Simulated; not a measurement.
# The AlN/GaN superlattice along [001]: levels across the interface, part 3 of 3

Wanted: how the levels line up in the AlN/GaN superlattice along [001].

DFT, LDA, plane-wave PAW, default files, scalar-relativistic.

So far: Set-up; Relaxing the atoms; Layer-resolved bands, DOS and potential.

### 3. Layer-resolved bands, DOS and potential (continued)

Regions along c: AlN middle from 2.1 to 5.2 Å, GaN middle from 10.6 to 13.8 Å.

States with weight above 0.08 nearest the zero at M of the zone, within the window kept, -6.6 to 6.7 eV (levels that the program groups as degenerate share a row):

| E (eV) | weight, total | weight, AlN middle | weight, GaN middle |
| --- | --- | --- | --- |
| -3.06 | 1.00 | 0.04 | 0.22 |
| -3.04 | 2.00 | 0.30 | 0.84 |
| -2.98 | 2.00 | 0.19 | 0.10 |
| -2.98 | 1.00 | 0.36 | 0.38 |
| -2.98 | 1.00 | 0.01 | 0.01 |
| -2.90 | 1.00 | 0.30 | 0.07 |
| -2.33 | 1.00 | 0.38 | 0.11 |
| -2.32 | 2.00 | 0.62 | 0.15 |
| -2.27 | 1.00 | 0.22 | 0.06 |
| 3.09 | 1.00 | 0.21 | 0.07 |

States with weight above 0.08 nearest the zero at Γ of the zone, within the window kept, -6.6 to 6.7 eV (levels that the program groups as degenerate share a row):

| E (eV) | weight, total | weight, AlN middle | weight, GaN middle |
| --- | --- | --- | --- |
| -2.39 | 2.00 | 0.65 | 0.19 |
| -2.36 | 2.00 | 0.24 | 0.44 |
| -1.63 | 2.00 | 0.39 | 0.20 |
| -1.55 | 2.00 | 0.44 | 0.44 |
| -1.44 | 1.00 | 0.38 | 0.15 |
| -1.41 | 1.00 | 0.06 | 0.15 |
| -0.83 | 2.00 | 0.83 | 0.20 |
| -0.57 | 2.00 | 0.07 | 0.23 |
| -0.02 | 1.00 | 0.10 | 0.28 |
| 0.00 | 2.00 | 0.04 | 0.76 |

States with weight above 0.08 nearest the zero at X of the zone, within the window kept, -6.6 to 6.7 eV (levels that the program groups as degenerate share a row):

| E (eV) | weight, total | weight, AlN middle | weight, GaN middle |
| --- | --- | --- | --- |
| -1.34 | 1.00 | 0.26 | 0.00 |
| -1.33 | 1.00 | 0.92 | 0.00 |
| -1.31 | 1.00 | 0.23 | 0.00 |
| -1.25 | 1.00 | 0.06 | 0.00 |
| -0.95 | 1.00 | 0.00 | 0.03 |
| -0.88 | 1.00 | 0.00 | 0.17 |
| -0.85 | 1.00 | 0.00 | 0.95 |
| -0.84 | 1.00 | 0.00 | 0.19 |
| -0.77 | 1.00 | 0.18 | 0.16 |
| -0.76 | 1.00 | 0.20 | 0.19 |

The largest force component on a free atom is 0.001 eV/Å, so the atoms are at rest for these settings too.

### 4. An end member: AlN

System of this step: AlN. Symmetry: I-4m2, No. 119, tetragonal system. Conventional cell: a = 3.162 Å, b = 3.162 Å, c = 4.184 Å, α = 90.00°, β = 90.00°, γ = 90.00°. Al has 4 N at 1.90 Å nearest. Nearest to N lie 4 Al at 1.90 Å. Farther neighbours and most contacts between anions are not listed.

The pure end member fixes one end of the scale.

Input file input.yaml:

```yaml
crystal:
  lattice:
    - [3.1623566695, 0.0, 0.0]
    - [0.0, 3.1623566695, 0.0]
    - [0.0, 0.0, 4.1838399121]
  atoms:
    - { symbol: Al, position: [0.0, 0.0, 0.0] }
    - { symbol: "N", position: [0.5, 0.0, 0.25] }
    - { symbol: Al, position: [0.5, 0.5, 0.5] }
    - { symbol: "N", position: [0.0, 0.5, 0.75] }
kpoints:
  mp_grid: { grid: [10, 10, 8] }
scf:
  occupations: { method: fermi_dirac, width: 0.02 }
  n_extra_bands: 8
hamiltonian:
  xc: lda
  pseudopotentials: { kind: paw }
output:
  forces: true
  stress: true
  write_potential: true
  volumetric_format: []
  dos:
    projected: true
    de: 0.05
    e_range: [-30, 12]
    nscf_kmesh: { grid: [14, 14, 12] }
```

Command:

```
$ dft run input.yaml --threads 3 --pin off --max-ram 8192MiB --backend cpu --events-out ev --progress --plain --runs-dir out
```

Numbers of over 12 decimals in the logs are rounded to 6 here.

Log:

```text
[...]
Crystal: 4 atoms, lattice volume = 41.840 Å³
Basis set: ecut = 420 eV, 821 PW (Γ)
Bands: 16, of which v1, the nominal top of the filled ones, is band 8 counted from 1 (7 counted from 0)
Symmetry: 16 space group operations
[...]
k-points: 105 of 800 (time reversal used)
[...]
SCF iter   1: F=—  HF=-1779.576763 eV  |F-HF|=—  |Δ(HF+E_count)|=         —  Δρ=8.93e-3  dr2=3.84e-2  ethr=1.77e-3  ⟨swp⟩=5.9  Hψ=9948  notcnv=0
[...]
SCF iter   6: F=-1779.565062 eV  HF=-1779.565062 eV  |F-HF|=2.96e-12  |Δ(HF+E_count)|=  4.34e-10  Δρ=2.07e-7  dr2=1.31e-11  ethr=2.45e-11  ⟨swp⟩=7.8  Hψ=9625  notcnv=0
SCF 1 converged in 6 iterations: F = -1779.565062 eV  dr2 = 1.31e-11
[...]
SCF converged after 6 iterations
Free energy (F): -1779.565062 eV
[...]
Internal energy: -1779.565062 eV  (E = F + TS)
E sigma→0 (E₀):  -1779.565062 eV
Fermi energy:    8.269817 eV
[...]
--- Stress (GPa, compression-positive) ---
       -7.219824       0.000000      -0.000000
        0.000000      -7.219824       0.000000
        0.000000      -0.000000       0.153898
  P = ⅓ Tr σ = -4.7619 GPa (-47.619 kbar)
--- Band table (eV; the first three rows and the last of 105) ---
  k-point 0: bands = [... 4 lower, 4.5060, 6.5716, 6.5716, 6.8149, 9.7236, 10.8221, 14.3461, 18.9225, ... 4 higher]
  k-point 1: bands = [... 4 lower, 4.5705, 6.4363, 6.4741, 6.4741, 10.0112, 11.2384, 14.4679, 18.6144, ... 4 higher]
  k-point 2: bands = [... 4 lower, 4.7589, 5.6185, 6.2065, 6.2065, 10.8050, 12.1044, 14.8301, 17.8748, ... 4 higher]
  k-point 104: bands = [... 4 lower, 3.1406, 3.1406, 3.8895, 3.8895, 13.0826, 13.0826, 17.8313, 17.8313, ... 4 higher]
```

Elapsed: 10 s, on 3 threads of Intel Xeon at 2.80GHz (Skylake/Cascade Lake), shared host; peak memory 0.39 GiB; 15 s of CPU time.

This step gave:

- free energy: -1779.5651 eV
- Fermi energy: 8.270 eV
- symmetry operations: 16
- pressure: -4.762 GPa
- gap on the k-mesh: 2.909 eV
- share of occupied states in no projected shell: 0.0068 of the occupied states in the window

The DOS has structure finer than the step of the table below, so its rows give means over 1 eV, whole bins alone (the curve runs from -16.4 to 11.2 eV). Peaks (eV: height): total -12.3: 3.95, -4.7: 3.46, -1.0: 3.56, 11.0: 3.18; N 2p -4.7: 2.20, -0.9: 3.14; Al 3p -12.3: 1.04, 6.3: 0.761, 9.3: 0.729, 11.0: 1.10; N 2s -12.3: 2.82; Al 3s -12.8: 0.242, -4.8: 0.524, 9.3: 0.546, 11.0: 0.901.

The DOS by E, zero at the valence-band maximum; means over each step; values in states/eV/cell:

| E (eV) | total | N 2p | Al 3p | N 2s | Al 3s |
| --- | --- | --- | --- | --- | --- |
| -15 | 0.117 | 7.5e-4 | 0.0212 | 0.0545 | 0.0406 |
| -14 | 0.699 | 0.00817 | 0.210 | 0.348 | 0.131 |
| -13 | 2.02 | 0.0165 | 0.563 | 1.26 | 0.176 |
| -12 | 1.16 | 0.00328 | 0.299 | 0.827 | 0.0262 |
| -11 | 0 | 0 | 0 | 0 | 0 |
| -10 | 0 | 0 | 0 | 0 | 0 |
| -9 | 0 | 0 | 0 | 0 | 0 |
| -8 | 0 | 0 | 0 | 0 | 0 |
| -7 | 0 | 0 | 0 | 0 | 0 |
| -6 | 0.264 | 0.153 | 0.0634 | 0.00362 | 0.0436 |
| -5 | 2.17 | 1.36 | 0.380 | 0.0784 | 0.333 |
| -4 | 1.29 | 0.852 | 0.187 | 0.0925 | 0.150 |
| -3 | 1.55 | 1.12 | 0.252 | 0.0510 | 0.113 |
| -2 | 2.75 | 2.17 | 0.435 | 0.0351 | 0.0940 |
| -1 | 3.30 | 2.88 | 0.330 | 0.0148 | 0.0373 |
| 0 | 0.674 | 0.630 | 0.0275 | 0.00152 | 0.00219 |
| 1 | 0 | 0 | 0 | 0 | 0 |
| 2 | 0 | 0 | 0 | 0 | 0 |
| 3 | 0.0294 | 0.00115 | 0.0192 | 0.00505 | 4.7e-5 |
| 4 | 0.273 | 0.0261 | 0.157 | 0.0449 | 0.00496 |
| 5 | 0.692 | 0.112 | 0.349 | 0.106 | 0.0272 |
| 6 | 1.42 | 0.298 | 0.680 | 0.208 | 0.0528 |
| 7 | 1.50 | 0.292 | 0.681 | 0.233 | 0.113 |
| 8 | 0.329 | 0.0439 | 0.105 | 0.0309 | 0.0668 |
| 9 | 1.87 | 0.205 | 0.586 | 0.170 | 0.412 |
| 10 | 1.64 | 0.172 | 0.501 | 0.0859 | 0.393 |

This run's widths, added to any smearing of the DOS itself: Gaussian 0.15 eV, Lorentzian 0.1 eV. The intensity by binding energy, zero at the valence-band maximum; values in % of the maximum within 13 eV:

| binding energy (eV) | 21.2 eV | 150 eV | 1486.7 eV | 5950 eV | 9251.7 eV |
| --- | --- | --- | --- | --- | --- |
| -1 | 0.825 | 0.540 | 0.104 | 0.0713 | 0.0695 |
| 0 | 8.81 | 5.42 | 0.724 | 0.310 | 0.267 |
| 1 | 99.7 | 62.7 | 9.16 | 4.42 | 3.95 |
| 2 | 68.8 | 46.1 | 9.71 | 7.24 | 7.22 |
| 3 | 39.0 | 28.3 | 8.90 | 8.58 | 8.92 |
| 4 | 20.6 | 17.9 | 8.27 | 8.70 | 9.08 |
| 5 | 45.6 | 35.8 | 16.1 | 18.8 | 20.2 |
| 6 | 4.03 | 3.17 | 1.44 | 1.71 | 1.85 |
| 7 | 0.417 | 0.373 | 0.181 | 0.193 | 0.202 |
| 8 | 0.219 | 0.248 | 0.145 | 0.151 | 0.155 |
| 9 | 0.141 | 0.241 | 0.176 | 0.180 | 0.183 |
| 10 | 0.0999 | 0.334 | 0.290 | 0.296 | 0.298 |
| 11 | 0.0751 | 0.764 | 0.735 | 0.745 | 0.749 |
| 12 | - | 18.9 | 18.8 | 18.7 | 18.7 |
| 13 | - | 57.2 | 58.8 | 60.7 | 61.4 |
| 14 | - | 18.3 | 19.7 | 21.4 | 22.0 |
| 15 | - | 1.89 | 2.23 | 2.58 | 2.69 |
| 16 | - | 0.272 | 0.273 | 0.290 | 0.295 |

From the valence-band maximum. The planar mean, electrostatic potential by z:

z (Å), planar mean, electrostatic potential (eV) and a bar from the least value:
```
     0.00      -1.90 ##############################
     0.14      -1.97 #############################
     0.28      -2.17 ############################
     0.42      -2.76 #######################
     0.56      -3.69 ###############
     0.70      -4.59 ########
     0.84      -5.24 ###
     0.98      -5.59 
     1.12      -5.59 
     1.26      -5.24 ###
     1.39      -4.59 ########
     1.53      -3.69 ###############
     1.67      -2.76 #######################
     1.81      -2.17 ############################
     1.95      -1.97 #############################
     2.09      -1.90 ##############################
     2.23      -1.97 #############################
     2.37      -2.17 ############################
     2.51      -2.76 #######################
     2.65      -3.69 ###############
     2.79      -4.59 ########
     2.93      -5.24 ###
     3.07      -5.59 
     3.21      -5.59 
     3.35      -5.24 ###
     3.49      -4.59 ########
     3.63      -3.69 ###############
     3.77      -2.76 #######################
     3.90      -2.17 ############################
     4.04      -1.97 #############################
```

Recipe: projected DOS times atomic cross section and asymmetry factor (linear light, 54.7° from the polarisation), occupied states only, Fermi edge at 300 K, a Lorentzian width of 0.1 eV growing by 0 eV per eV of binding energy, and a resolution of 0.15 eV. Curves are cut 10 eV under the photon energy, above any shell that the free atom's threshold puts out of reach, or at the lower edge of the window: 11.2 eV at 21.2 eV, 16.4 eV at 150 eV, 16.4 eV at 1486.7 eV, 16.4 eV at 5950 eV and 16.4 eV at 9251.7 eV. Matrix elements of the solid and inelastic losses aren't modelled, nor non-dipole terms, which matter above 3 keV.

Share of each shell in the spectrum's area (%), by photon energy:

| shell | 21.2 eV | 150 eV | 1486.7 eV | 5950 eV | 9251.7 eV |
| --- | --- | --- | --- | --- | --- |
| Al 3s | 0.4 | 3.6 | 16.9 | 27.3 | 30.2 |
| Al 3p | 0.4 | 5.6 | 4.7 | 2.1 | 1.5 |
| N 2s | 0.0 | 36.3 | 67.7 | 67.9 | 66.6 |
| N 2p | 99.2 | 54.5 | 10.8 | 2.7 | 1.7 |

### 5. An end member: GaN

System of this step: GaN. Symmetry: I-4m2, No. 119, tetragonal system. Conventional cell: a = 3.162 Å, b = 3.162 Å, c = 4.439 Å, α = 90.00°, β = 90.00°, γ = 90.00°. Nearest to Ga lie 4 N at 1.93 Å. Nearest to N lie 4 Ga at 1.93 Å. Farther neighbours and most contacts between anions are not listed.

The pure end member fixes one end of the scale.

input.yaml, the sections that differ from step 4:

```yaml
crystal:
  lattice:
    - [3.1623566695, 0.0, 0.0]
    - [0.0, 3.1623566695, 0.0]
    - [0.0, 0.0, 4.4389202544]
  atoms:
    - { symbol: Ga, position: [0.0, 0.0, 0.0] }
    - { symbol: "N", position: [0.5, 0.0, 0.25] }
    - { symbol: Ga, position: [0.5, 0.5, 0.5] }
    - { symbol: "N", position: [0.0, 0.5, 0.75] }
output:
  forces: true
  stress: true
  write_potential: true
  volumetric_format: []
  dos:
    projected: true
    de: 0.05
    e_range: [-30, 12]
    nscf_kmesh: { grid: [14, 14, 10] }
# kpoints, scf, hamiltonian: as in step 4
```

Log:

```text
[...]
Crystal: 4 atoms, lattice volume = 44.391 Å³
Basis set: ecut = 420 eV, 855 PW (Γ)
Bands: 26, of which v1, the nominal top of the filled ones, is band 18 counted from 1 (17 counted from 0)
Symmetry: 16 space group operations
[...]
k-points: 105 of 800 (time reversal used)
[...]
SCF iter   1: F=—  HF=-8164.187039 eV  |F-HF|=—  |Δ(HF+E_count)|=         —  Δρ=1.30e-2  dr2=7.09e-2  ethr=1.77e-3  ⟨swp⟩=5.2  Hψ=11040  notcnv=0  defer=1
[...]
SCF iter   6: F=-8164.165844 eV  HF=-8164.165844 eV  |F-HF|=1.54e-9  |Δ(HF+E_count)|=   9.49e-9  Δρ=4.19e-6  dr2=5.05e-9  ethr=2.78e-10  ⟨swp⟩=10.7  Hψ=16236  notcnv=0
SCF 1 converged in 6 iterations: F = -8164.165844 eV  dr2 = 5.05e-9
[...]
SCF converged after 6 iterations
Free energy (F): -8164.165844 eV
[...]
Internal energy: -8164.165844 eV  (E = F + TS)
E sigma→0 (E₀):  -8164.165844 eV
Fermi energy:    10.737490 eV
[...]
--- Stress (GPa, compression-positive) ---
       -1.098381       0.000000      -0.000000
        0.000000      -1.098381       0.000000
        0.000000       0.000000      -0.138189
  P = ⅓ Tr σ = -0.7783 GPa (-7.783 kbar)
--- Band table (eV; the first three rows and the last of 105) ---
  k-point 0: bands = [... 14 lower, 6.8749, 9.7451, 9.7451, 9.7803, 11.6867, 12.9897, 16.3284, 20.0517, ... 4 higher]
  k-point 1: bands = [... 14 lower, 6.9667, 9.2599, 9.6072, 9.6072, 12.2206, 13.1446, 16.3927, 19.6811, ... 4 higher]
  k-point 2: bands = [... 14 lower, 7.2324, 8.3266, 9.2363, 9.2363, 13.1598, 13.5744, 16.5600, 18.8226, ... 4 higher]
  k-point 104: bands = [... 14 lower, 5.8772, 5.8772, 5.9105, 5.9105, 15.9749, 15.9749, 18.3000, 18.3000, ... 4 higher]
```

The job ended after 15 s (3 threads; peak memory 0.45 GiB; 24 s of CPU time).

This step gave:

```yaml
free_energy: -8164.1658 eV
fermi_energy: 10.74 eV
pressure: -0.7783 GPa
gap_on_the_k_mesh: 1.906 eV
share_of_occupied_states_in_no_projected_shell: 0.0015 of the occupied states in the window
```

Maxima picked by a test of local sharpness, so broad peaks and shoulders can be missing; peaks within 0.45 eV of a curve's cut are left out. Valence peaks, by row:

| photon energy (eV) | binding energy (eV) | height (% of the maximum within 13 eV) | main shell | its share (%) |
| --- | --- | --- | --- | --- |
| 21.2 | 6.041 | 47.89 | N 2p | 97.69 |
| 21.2 | 1.341 | 100 | N 2p | 98.24 |
| 60 | 13.39 | 129.5 | Ga 3d | 97.46 |
| 60 | 6.041 | 15.14 | N 2p | 79.38 |
| 60 | 1.341 | 27.06 | N 2p | 93.19 |
| 400 | 13.39 | 129.8 | Ga 3d | 99.46 |
| 1487 | 13.39 | 129.4 | Ga 3d | 98.7 |
| 1487 | 6.041 | 6.109 | Ga 4s | 51.42 |
| 8048 | 14.99 | 57.09 | Ga 3d | 46.3 |
| 8048 | 13.39 | 124.7 | Ga 3d | 90.64 |
| 8048 | 6.091 | 60.15 | Ga 4s | 89.55 |

From the valence-band maximum. Table of planar mean, electrostatic potential by z:

| z (Å) | planar mean, electrostatic potential (eV) |
| --- | --- |
| 0.00 | -4.32 |
| 0.15 | -4.25 |
| 0.44 | -3.86 |
| 0.59 | -4.15 |
| 0.89 | -5.14 |
| 1.04 | -5.51 |
| 1.18 | -5.51 |
| 1.48 | -4.66 |
| 1.63 | -4.15 |
| 1.78 | -3.86 |
| 2.07 | -4.25 |
| 2.22 | -4.32 |
| 2.52 | -3.99 |
| 2.66 | -3.86 |
| 2.81 | -4.15 |
| 3.11 | -5.14 |
| 3.26 | -5.51 |
| 3.40 | -5.51 |
| 3.70 | -4.66 |
| 3.85 | -4.15 |
| 4.14 | -3.99 |
| 4.29 | -4.25 |

Recipe: projected DOS times atomic cross section and asymmetry factor (unpolarised light, 54.7° from the beam), occupied states only, Fermi edge at 300 K, a Lorentzian width of 0.2 eV growing by 0.08 eV per eV of binding energy, and a resolution of 0.2 eV. Curves are cut 10 eV under the photon energy, above any shell that the free atom's threshold puts out of reach, or at the lower edge of the window: 10.7 eV at 21.2 eV, 17.6 eV at 60 eV, 17.6 eV at 400 eV, 17.6 eV at 1486.7 eV and 17.6 eV at 8047.8 eV. Matrix elements of the solid and inelastic losses aren't modelled, nor non-dipole terms, which matter above 3 keV.

How the area divides among the shells (%):

| shell | 21.2 eV | 60 eV | 400 eV | 1486.7 eV | 8047.8 eV |
| --- | --- | --- | --- | --- | --- |
| Ga 4s | 0.0 | 0.5 | 0.5 | 2.9 | 31.2 |
| Ga 4p | 2.4 | 0.2 | 0.5 | 1.9 | 6.5 |
| Ga 3d | 0.0 | 69.6 | 95.2 | 89.6 | 49.2 |
| N 2s | 0.0 | 5.3 | 2.5 | 4.8 | 12.7 |
| N 2p | 97.5 | 24.5 | 1.3 | 0.7 | 0.4 |

Cross sections used, in Mb an electron:

| shell | 21.2 eV | 60 eV | 400 eV | 1486.7 eV | 8047.8 eV |
| --- | --- | --- | --- | --- | --- |
| Ga 4s | 0.0091 | 0.060 | 0.0054 | 5.8e-4 | 1.6e-5 |
| Ga 4p | 0.35 | 0.013 | 0.0027 | 2.1e-4 | 1.9e-6 |
| Ga 3d | - | 0.76 | 0.083 | 0.0015 | 2.2e-6 |
| N 2s | - | 0.42 | 0.016 | 5.8e-4 | 4.1e-6 |
| N 2p | 3.1 | 0.61 | 0.0026 | 2.8e-5 | 3.6e-8 |

### 6. Summary of results

* valence top of GaN above that of AlN: +0.62 eV (mean potential over one period in the middle of each side, tied to the strained bulks)
* gaps of the strained bulks: AlN 2.91 eV, GaN 1.91 eV

What this shows: The valence top of GaN above that of AlN comes to +0.62 eV. Step by step: the mean potential in the middle of the AlN side and of the GaN side, each less its bulk's mean potential counted from that bulk's valence top, puts the two valence tops at -0.37 and +0.25 eV on the superlattice's scale. A full set of core levels wasn't obtained in this session. At 21.2 eV the valence spectrum has its highest listed peaks within 10.8 eV at 1.5 eV (N 2p), 5.1 eV (N 2p) and 5.8 eV (N 2p). The shell named is the one with most of the intensity, cross sections included, not always the one with most states there. In the main run, from 1486.7 eV towards hard X-rays the Ga 4s share grows by 17 points, as its cross section falls more slowly with photon energy than those of the shells it gains on. Semilocal functionals put filled localised shells such as Ga 3d too near the top of the filled states. The offset carries the semilocal error of both valence tops and lacks spin–orbit coupling, and each side is only a few planes thick. Semilocal gaps are too small as a rule.

[Logs are printed without paths, hosts, clocks, repeated set-up lines and the standing remarks that a program may print on its own settings, such as how far it seeks lower states.]

[Hosts, paths, dates, database ids (printed as entryN), source tags and the programs' standing remarks are cut or masked in the printed files.]

[Maps of the electrostatic potential energy from the program leave out the sawtooth potential of an applied field or a dipole correction, so their vacuum need not be flat; work functions include it.]
